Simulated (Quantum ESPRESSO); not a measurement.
# SiC (Moissanite): converging a phonon run, part 6 of 9

Aim: how the phonons of SiC (Moissanite) move with one setting, and at what cost.

Quantum ESPRESSO 7.5; DFT LDA, scalar-relativistic, plane waves, PseudoDojo norm-conserving pseudopotentials.

So far. Step 34 (Zone-centre response, k mesh 13×13×9): The highest optical mode without the LO-TO term lies at 843.2 cm⁻¹, +0.0 from the run before, and the lowest at 259.0 cm⁻¹. Step 35 (The series together: k divisions): The loosest runs are far off; in its optical modes the run next to the reference lies 0.05 cm⁻¹ from it. The relaxed cell has a = 3.054, c = 5.012 Å (conventional setting).

**37. Linear response at Γ, ecutrho 328 Ry**

The density cutoff sets the real-space grid. Four times the wave cutoff is exact for the density of norm-conserving files; finer grids help exchange and correlation, core corrections and augmentation charges.

It starts from a fresh copy of the ground state of step 36.

ph.in reads:

```
phonons
 &inputph
    prefix='x',
    outdir='./tmp',
    fildyn='s.dyn',
    tr2_ph=1.0d-18,
    epsil=.true.,
 /
0.000000000000 0.000000000000 0.000000000000
```

Started as:

```console
$ OMP_NUM_THREADS=1 mpirun -n 4 ph.x -nk 4 -in ph.in > ph.out
```

Output:

```text
[banners, grids, parts of the stress and lines that vanish by symmetry left out]
[banner, memory and clock lines left out]
Program PHONON v.7.5

[...]
Exchange-correlation= PW
                           (   1   4   0   0   0   0   0)
[...]
kinetic-energy cut-off    =      82.0000  Ry
     charge density cut-off    =     328.0000  Ry
     convergence threshold     =      1.0E-18
[...]
Exchange-correlation= PW
                           (   1   4   0   0   0   0   0)
[...]
q = (   0.0000000   0.0000000   0.0000000 )
     13 Sym.Ops. (with q -> -q+G )
     G cutoff =  276.7350  (  27367 G-vectors)     FFT grid: ( 36, 36, 60)
     number of k points=    48
[...]
Mode symmetry, C_6v (6mm)  point group:
[...]
Dielectric constant
[...]
End of electric fields calculation
          Dielectric constant in cartesian axis
          (       6.888962863       0.000000001       0.000000000 )
[...]
freq (    2) =      -0.026183 [THz] =      -0.873378 [cm-1]
     freq (    3) =      -0.026183 [THz] =      -0.873378 [cm-1]
     freq (    4) =       7.763898 [THz] =     258.975750 [cm-1]
     freq (    5) =       7.763898 [THz] =     258.975750 [cm-1]
     freq (    6) =      17.958441 [THz] =     599.029100 [cm-1]
     freq (    7) =      23.034426 [THz] =     768.345749 [cm-1]
     freq (    8) =      23.034426 [THz] =     768.345749 [cm-1]
     freq (    9) =      23.130138 [THz] =     771.538356 [cm-1]
     freq (   10) =      24.030546 [THz] =     801.572735 [cm-1]
     freq (   11) =      24.030546 [THz] =     801.572735 [cm-1]
     freq (   12) =      25.277682 [THz] =     843.172702 [cm-1]
[...]
Mode symmetry, C_6v (6mm)  point group:
     freq (   1-   1) =         -0.9  [cm-1]   --> A_1             I+R
     freq (   2-   3) =         -0.9  [cm-1]   --> E_1             I+R
     freq (   4-   5) =        259.0  [cm-1]   --> E_2             R
     freq (   6-   6) =        599.0  [cm-1]   --> B_1
     freq (   7-   8) =        768.3  [cm-1]   --> E_2             R
     freq (   9-   9) =        771.5  [cm-1]   --> A_1             I+R
     freq (  10-  11) =        801.6  [cm-1]   --> E_1             I+R
     freq (  12-  12) =        843.2  [cm-1]   --> B_1
```

Run time: 3.2 min. Hardware: 4 MPI ranks of Arm Neoverse V2, shared host.

The highest optical mode without the LO-TO term lies at 843.2 cm⁻¹, and the lowest at 259.0 cm⁻¹.

**38. Self-consistent run for the response, ecutrho 492 Ry**

scf.in reads:

```
 &control
    calculation='scf',
    prefix='x',
    outdir='./tmp',
    pseudo_dir='./pseudo',
    tprnfor=.true.,
    tstress=.true.,
 /
 &system
    ibrav=0,
    nat=4,
    ntyp=2,
    ecutwfc=82.0,
    ecutrho=492.0,
    occupations='fixed',
    nbnd=10,
 /
 &electrons
    conv_thr=1.0d-12,
    mixing_beta=0.7,
    electron_maxstep=100,
 /
ATOMIC_SPECIES
 Si     28.0850  Si.upf
 C      12.0110  C.upf
CELL_PARAMETERS angstrom
     3.054049947    0.000000000    0.000000000
    -1.527024974    2.644884839    0.000000000
     0.000000000    0.000000000    5.012241886
ATOMIC_POSITIONS crystal
 Si     0.333333333   0.666666667   0.004596583
 Si     0.666666667   0.333333333   0.504596583
 C      0.333333333   0.666666667   0.380403417
 C      0.666666667   0.333333333   0.880403417
K_POINTS automatic
 9 9 6 0 0 0
```

Started as:

```console
$ OMP_NUM_THREADS=1 mpirun -n 4 pw.x -nk 4 -in scf.in > scf.out
```

Output:

```text
[banners, grids, parts of the stress and lines that vanish by symmetry left out]
[banner, memory and clock lines left out]
Program PWSCF v.7.5

[...]
kinetic-energy cutoff     =      82.0000  Ry
     charge density cutoff     =     492.0000  Ry
     scf convergence threshold =      1.0E-12
[...]
Exchange-correlation= SLA  PW   NOGX NOGC
                           (   1   4   0   0   0   0   0)
[...]
12 Sym. Ops. (no inversion) found ( 6 have fractional translation)
[...]
number of k points=    48
[...]
c_bands:  1 eigenvalues not converged
[...]
End of self-consistent calculation
[...]
highest occupied, lowest unoccupied level (ev):     9.6763   11.8161
!    total energy              =     -41.26685844 Ry
[...]
convergence has been achieved in  18 iterations
[...]
atom    1 type  1   force =    -0.00000000   -0.00000000   -0.00000751
     atom    2 type  1   force =     0.00000000    0.00000000   -0.00000751
     atom    3 type  2   force =     0.00000000    0.00000000    0.00000751
     atom    4 type  2   force =     0.00000000    0.00000000    0.00000751
     Total force =     0.000015     Total SCF correction =     0.000000
[...]
total   stress  (Ry/bohr**3)                   (kbar)     P=       -0.77
[...]
XML data file, charge density, pseudopotentials, collected wavefunctions
```

Elapsed: 12 s, on 4 MPI ranks; 48 s of CPU time.

**39. Linear response at Γ, ecutrho 492 Ry**

It starts from a fresh copy of the ground state of step 38.

ph.in is that of step 37.

Started as:

```console
$ OMP_NUM_THREADS=1 mpirun -n 4 ph.x -nk 4 -in ph.in > ph.out
```

Output:

```text
[banners, grids, parts of the stress and lines that vanish by symmetry left out]
[banner, memory and clock lines left out]
Program PHONON v.7.5

[...]
Exchange-correlation= PW
                           (   1   4   0   0   0   0   0)
[...]
kinetic-energy cut-off    =      82.0000  Ry
     charge density cut-off    =     492.0000  Ry
     convergence threshold     =      1.0E-18
[...]
Exchange-correlation= PW
                           (   1   4   0   0   0   0   0)
[...]
q = (   0.0000000   0.0000000   0.0000000 )
     13 Sym.Ops. (with q -> -q+G )
     G cutoff =  415.1025  (  50413 G-vectors)     FFT grid: ( 45, 45, 72)
     G cutoff =  276.7350  (  27367 G-vectors)  smooth grid: ( 36, 36, 60)
     number of k points=    48
[...]
Mode symmetry, C_6v (6mm)  point group:
[...]
Dielectric constant
[...]
End of electric fields calculation
          Dielectric constant in cartesian axis
[...]
freq (    2) =      -0.032494 [THz] =      -1.083886 [cm-1]
     freq (    3) =      -0.032494 [THz] =      -1.083886 [cm-1]
     freq (    4) =       7.763877 [THz] =     258.975052 [cm-1]
     freq (    5) =       7.763877 [THz] =     258.975052 [cm-1]
     freq (    6) =      17.958451 [THz] =     599.029457 [cm-1]
     freq (    7) =      23.034406 [THz] =     768.345079 [cm-1]
     freq (    8) =      23.034406 [THz] =     768.345079 [cm-1]
     freq (    9) =      23.130119 [THz] =     771.537706 [cm-1]
     freq (   10) =      24.030528 [THz] =     801.572128 [cm-1]
     freq (   11) =      24.030528 [THz] =     801.572128 [cm-1]
     freq (   12) =      25.277654 [THz] =     843.171794 [cm-1]
[...]
Mode symmetry, C_6v (6mm)  point group:
     freq (   1-   1) =         -1.1  [cm-1]   --> A_1             I+R
     freq (   2-   3) =         -1.1  [cm-1]   --> E_1             I+R
     freq (   4-   5) =        259.0  [cm-1]   --> E_2             R
     freq (   6-   6) =        599.0  [cm-1]   --> B_1
     freq (   7-   8) =        768.3  [cm-1]   --> E_2             R
     freq (   9-   9) =        771.5  [cm-1]   --> A_1             I+R
     freq (  10-  11) =        801.6  [cm-1]   --> E_1             I+R
     freq (  12-  12) =        843.2  [cm-1]   --> B_1
```

The job ended after 3.3 min (4 MPI ranks).

The highest optical mode without the LO-TO term lies at 843.2 cm⁻¹, +0.0 from the run before, and the lowest at 259.0 cm⁻¹.

**40. Ground state, ecutrho 656 Ry**

scf.in: that of step 38 with these lines changed.

```diff
@@ -13,3 +13,3 @@
     ecutwfc=82.0,
-    ecutrho=492.0,
+    ecutrho=656.0,
     occupations='fixed',
```

Started as:

```console
$ OMP_NUM_THREADS=1 mpirun -n 4 pw.x -nk 4 -in scf.in > scf.out
```

Output:

```text
[banners, grids, parts of the stress and lines that vanish by symmetry left out]
[banner, memory and clock lines left out]
Program PWSCF v.7.5

[...]
kinetic-energy cutoff     =      82.0000  Ry
     charge density cutoff     =     656.0000  Ry
     scf convergence threshold =      1.0E-12
[...]
Exchange-correlation= SLA  PW   NOGX NOGC
                           (   1   4   0   0   0   0   0)
[...]
12 Sym. Ops. (no inversion) found ( 6 have fractional translation)
[...]
number of k points=    48
[...]
c_bands:  1 eigenvalues not converged
[...]
End of self-consistent calculation
[...]
highest occupied, lowest unoccupied level (ev):     9.6763   11.8161
!    total energy              =     -41.26685844 Ry
[...]
convergence has been achieved in  18 iterations
[...]
atom    1 type  1   force =     0.00000000   -0.00000000   -0.00000751
     atom    2 type  1   force =     0.00000000    0.00000000   -0.00000751
     atom    3 type  2   force =     0.00000000    0.00000000    0.00000751
     atom    4 type  2   force =     0.00000000   -0.00000000    0.00000751
     Total force =     0.000015     Total SCF correction =     0.000000
[...]
total   stress  (Ry/bohr**3)                   (kbar)     P=       -0.77
[...]
XML data file, charge density, pseudopotentials, collected wavefunctions
```

Elapsed: 12 s, on 4 MPI ranks; 48 s of CPU time.

**41. Linear response at Γ, ecutrho 656 Ry**

It starts from a fresh copy of the ground state of step 40.

ph.in is that of step 39.

Started as:

```console
$ OMP_NUM_THREADS=1 mpirun -n 4 ph.x -nk 4 -in ph.in > ph.out
```

Output:

```text
[banners, grids, parts of the stress and lines that vanish by symmetry left out]
[banner, memory and clock lines left out]
Program PHONON v.7.5

[...]
Exchange-correlation= PW
                           (   1   4   0   0   0   0   0)
[...]
kinetic-energy cut-off    =      82.0000  Ry
     charge density cut-off    =     656.0000  Ry
     convergence threshold     =      1.0E-18
[...]
Exchange-correlation= PW
                           (   1   4   0   0   0   0   0)
[...]
q = (   0.0000000   0.0000000   0.0000000 )
     13 Sym.Ops. (with q -> -q+G )
     G cutoff =  553.4700  (  77639 G-vectors)     FFT grid: ( 48, 48, 80)
     G cutoff =  276.7350  (  27367 G-vectors)  smooth grid: ( 36, 36, 60)
     number of k points=    48
[...]
Mode symmetry, C_6v (6mm)  point group:
[...]
Dielectric constant
[...]
End of electric fields calculation
          Dielectric constant in cartesian axis
[...]
freq (    2) =      -0.027515 [THz] =      -0.917818 [cm-1]
     freq (    3) =      -0.027515 [THz] =      -0.917818 [cm-1]
     freq (    4) =       7.763894 [THz] =     258.975617 [cm-1]
     freq (    5) =       7.763894 [THz] =     258.975617 [cm-1]
     freq (    6) =      17.958451 [THz] =     599.029443 [cm-1]
     freq (    7) =      23.034422 [THz] =     768.345617 [cm-1]
     freq (    8) =      23.034422 [THz] =     768.345617 [cm-1]
     freq (    9) =      23.130134 [THz] =     771.538231 [cm-1]
     freq (   10) =      24.030543 [THz] =     801.572617 [cm-1]
     freq (   11) =      24.030543 [THz] =     801.572617 [cm-1]
     freq (   12) =      25.277675 [THz] =     843.172484 [cm-1]
[...]
Mode symmetry, C_6v (6mm)  point group:
     freq (   1-   1) =         -0.9  [cm-1]   --> A_1             I+R
     freq (   2-   3) =         -0.9  [cm-1]   --> E_1             I+R
     freq (   4-   5) =        259.0  [cm-1]   --> E_2             R
     freq (   6-   6) =        599.0  [cm-1]   --> B_1
     freq (   7-   8) =        768.3  [cm-1]   --> E_2             R
     freq (   9-   9) =        771.5  [cm-1]   --> A_1             I+R
     freq (  10-  11) =        801.6  [cm-1]   --> E_1             I+R
     freq (  12-  12) =        843.2  [cm-1]   --> B_1
```

The job ended after 3.4 min (4 MPI ranks).

The highest optical mode without the LO-TO term lies at 843.2 cm⁻¹, +0.0 from the run before, and the lowest at 259.0 cm⁻¹.

**42. Self-consistent run for the response, ecutrho 820 Ry**

scf.in: that of step 40 with these lines changed.

```diff
@@ -13,3 +13,3 @@
     ecutwfc=82.0,
-    ecutrho=656.0,
+    ecutrho=820.0,
     occupations='fixed',
```

Started as:

```console
$ OMP_NUM_THREADS=1 mpirun -n 4 pw.x -nk 4 -in scf.in > scf.out
```

Output:

```text
[banners, grids, parts of the stress and lines that vanish by symmetry left out]
[banner, memory and clock lines left out]
Program PWSCF v.7.5

[...]
kinetic-energy cutoff     =      82.0000  Ry
     charge density cutoff     =     820.0000  Ry
     scf convergence threshold =      1.0E-12
[...]
Exchange-correlation= SLA  PW   NOGX NOGC
                           (   1   4   0   0   0   0   0)
[...]
12 Sym. Ops. (no inversion) found ( 6 have fractional translation)
[...]
number of k points=    48
[...]
c_bands:  1 eigenvalues not converged
[...]
End of self-consistent calculation
[...]
highest occupied, lowest unoccupied level (ev):     9.6763   11.8161
!    total energy              =     -41.26685844 Ry
[...]
convergence has been achieved in  18 iterations
[...]
atom    1 type  1   force =     0.00000000    0.00000000   -0.00000751
     atom    2 type  1   force =     0.00000000    0.00000000   -0.00000751
     atom    3 type  2   force =     0.00000000    0.00000000    0.00000751
     atom    4 type  2   force =     0.00000000    0.00000000    0.00000751
     Total force =     0.000015     Total SCF correction =     0.000000
[...]
total   stress  (Ry/bohr**3)                   (kbar)     P=       -0.77
[...]
XML data file, charge density, pseudopotentials, collected wavefunctions
```

It took 12 s on 4 MPI ranks; 49 s of CPU time.

**43. Linear response at Γ, ecutrho 820 Ry**

It starts from a fresh copy of the ground state of step 42.

ph.in is that of step 41.

Started as:

```console
$ OMP_NUM_THREADS=1 mpirun -n 4 ph.x -nk 4 -in ph.in > ph.out
```

Output:

```text
[banners, grids, parts of the stress and lines that vanish by symmetry left out]
[banner, memory and clock lines left out]
Program PHONON v.7.5

[...]
Exchange-correlation= PW
                           (   1   4   0   0   0   0   0)
[...]
kinetic-energy cut-off    =      82.0000  Ry
     charge density cut-off    =     820.0000  Ry
     convergence threshold     =      1.0E-18
[...]
Exchange-correlation= PW
                           (   1   4   0   0   0   0   0)
[...]
q = (   0.0000000   0.0000000   0.0000000 )
     13 Sym.Ops. (with q -> -q+G )
     G cutoff =  691.8375  ( 108357 G-vectors)     FFT grid: ( 54, 54, 90)
     G cutoff =  276.7350  (  27367 G-vectors)  smooth grid: ( 36, 36, 60)
     number of k points=    48
[...]
Mode symmetry, C_6v (6mm)  point group:
[...]
Dielectric constant
[...]
End of electric fields calculation
          Dielectric constant in cartesian axis
[...]
freq (    2) =      -0.038308 [THz] =      -1.277804 [cm-1]
     freq (    3) =      -0.021340 [THz] =      -0.711814 [cm-1]
     freq (    4) =       7.763912 [THz] =     258.976231 [cm-1]
     freq (    5) =       7.763912 [THz] =     258.976231 [cm-1]
     freq (    6) =      17.958449 [THz] =     599.029389 [cm-1]
     freq (    7) =      23.034441 [THz] =     768.346247 [cm-1]
     freq (    8) =      23.034441 [THz] =     768.346247 [cm-1]
     freq (    9) =      23.130152 [THz] =     771.538809 [cm-1]
     freq (   10) =      24.030583 [THz] =     801.573975 [cm-1]
     freq (   11) =      24.030583 [THz] =     801.573975 [cm-1]
     freq (   12) =      25.277608 [THz] =     843.170237 [cm-1]
[...]
Mode symmetry, C_6v (6mm)  point group:
     freq (   1-   2) =         -1.3  [cm-1]   --> E_1             I+R
     freq (   3-   3) =         -0.7  [cm-1]   --> A_1             I+R
     freq (   4-   5) =        259.0  [cm-1]   --> E_2             R
     freq (   6-   6) =        599.0  [cm-1]   --> B_1
     freq (   7-   8) =        768.3  [cm-1]   --> E_2             R
     freq (   9-   9) =        771.5  [cm-1]   --> A_1             I+R
     freq (  10-  11) =        801.6  [cm-1]   --> E_1             I+R
     freq (  12-  12) =        843.2  [cm-1]   --> B_1
```

The job ended after 3.5 min (4 MPI ranks).

The highest optical mode without the LO-TO term lies at 843.2 cm⁻¹, +0.0 from the run before, and the lowest at 259.0 cm⁻¹.

**44. Self-consistent run for the response, ecutrho 984 Ry**

scf.in: that of step 42 with these lines changed.

```diff
@@ -13,3 +13,3 @@
     ecutwfc=82.0,
-    ecutrho=820.0,
+    ecutrho=984.0,
     occupations='fixed',
```

Started as:

```console
$ OMP_NUM_THREADS=1 mpirun -n 4 pw.x -nk 4 -in scf.in > scf.out
```

Output:

```text
[banners, grids, parts of the stress and lines that vanish by symmetry left out]
[banner, memory and clock lines left out]
Program PWSCF v.7.5

[...]
kinetic-energy cutoff     =      82.0000  Ry
     charge density cutoff     =     984.0000  Ry
     scf convergence threshold =      1.0E-12
[...]
Exchange-correlation= SLA  PW   NOGX NOGC
                           (   1   4   0   0   0   0   0)
[...]
12 Sym. Ops. (no inversion) found ( 6 have fractional translation)
[...]
number of k points=    48
[...]
c_bands:  1 eigenvalues not converged
[...]
End of self-consistent calculation
[...]
highest occupied, lowest unoccupied level (ev):     9.6763   11.8161
!    total energy              =     -41.26685844 Ry
[...]
convergence has been achieved in  15 iterations
[...]
atom    1 type  1   force =     0.00000000    0.00000000   -0.00000752
     atom    2 type  1   force =     0.00000000    0.00000000   -0.00000752
     atom    3 type  2   force =     0.00000000   -0.00000000    0.00000752
     atom    4 type  2   force =     0.00000000    0.00000000    0.00000752
     Total force =     0.000015     Total SCF correction =     0.000000
[...]
total   stress  (Ry/bohr**3)                   (kbar)     P=       -0.77
[...]
XML data file, charge density, pseudopotentials, collected wavefunctions
```

Wall time 11 s (4 MPI ranks); 44 s of CPU time.

**45. Zone-centre response, ecutrho 984 Ry**

It starts from a fresh copy of the ground state of step 44.

ph.in is that of step 43.

Started as:

```console
$ OMP_NUM_THREADS=1 mpirun -n 4 ph.x -nk 4 -in ph.in > ph.out
```

Output:

```text
[banners, grids, parts of the stress and lines that vanish by symmetry left out]
[banner, memory and clock lines left out]
Program PHONON v.7.5

[...]
Exchange-correlation= PW
                           (   1   4   0   0   0   0   0)
[...]
kinetic-energy cut-off    =      82.0000  Ry
     charge density cut-off    =     984.0000  Ry
     convergence threshold     =      1.0E-18
[...]
Exchange-correlation= PW
                           (   1   4   0   0   0   0   0)
[...]
q = (   0.0000000   0.0000000   0.0000000 )
     13 Sym.Ops. (with q -> -q+G )
     G cutoff =  830.2050  ( 142475 G-vectors)     FFT grid: ( 60, 60, 96)
     G cutoff =  276.7350  (  27367 G-vectors)  smooth grid: ( 36, 36, 60)
     number of k points=    48
[...]
Mode symmetry, C_6v (6mm)  point group:
[...]
Dielectric constant
[...]
End of electric fields calculation
          Dielectric constant in cartesian axis
[...]
freq (    2) =      -0.034986 [THz] =      -1.167021 [cm-1]
     freq (    3) =      -0.012927 [THz] =      -0.431214 [cm-1]
     freq (    4) =       7.763926 [THz] =     258.976689 [cm-1]
     freq (    5) =       7.763926 [THz] =     258.976689 [cm-1]
     freq (    6) =      17.958447 [THz] =     599.029308 [cm-1]
     freq (    7) =      23.034455 [THz] =     768.346713 [cm-1]
     freq (    8) =      23.034455 [THz] =     768.346713 [cm-1]
     freq (    9) =      23.130167 [THz] =     771.539330 [cm-1]
     freq (   10) =      24.030596 [THz] =     801.574418 [cm-1]
     freq (   11) =      24.030596 [THz] =     801.574418 [cm-1]
     freq (   12) =      25.277631 [THz] =     843.171025 [cm-1]
[...]
Mode symmetry, C_6v (6mm)  point group:
     freq (   1-   2) =         -1.2  [cm-1]   --> E_1             I+R
     freq (   3-   3) =         -0.4  [cm-1]   --> A_1             I+R
     freq (   4-   5) =        259.0  [cm-1]   --> E_2             R
     freq (   6-   6) =        599.0  [cm-1]   --> B_1
     freq (   7-   8) =        768.3  [cm-1]   --> E_2             R
     freq (   9-   9) =        771.5  [cm-1]   --> A_1             I+R
     freq (  10-  11) =        801.6  [cm-1]   --> E_1             I+R
     freq (  12-  12) =        843.2  [cm-1]   --> B_1
```

Wall time 3.5 min (4 MPI ranks).

The highest optical mode without the LO-TO term lies at 843.2 cm⁻¹, +0.0 from the run before, and the lowest at 259.0 cm⁻¹.

[end of part 6 of 9]

[Host names and launcher messages were left out of these logs when they were recorded.]

[Logs are printed without paths, hosts, clocks, repeated set-up lines and the standing remarks that a program may print on its own settings, such as how far it seeks lower states.]

[Hosts, paths, dates, database ids (printed as entryN), source tags and the programs' standing remarks are cut or masked in the printed files.]
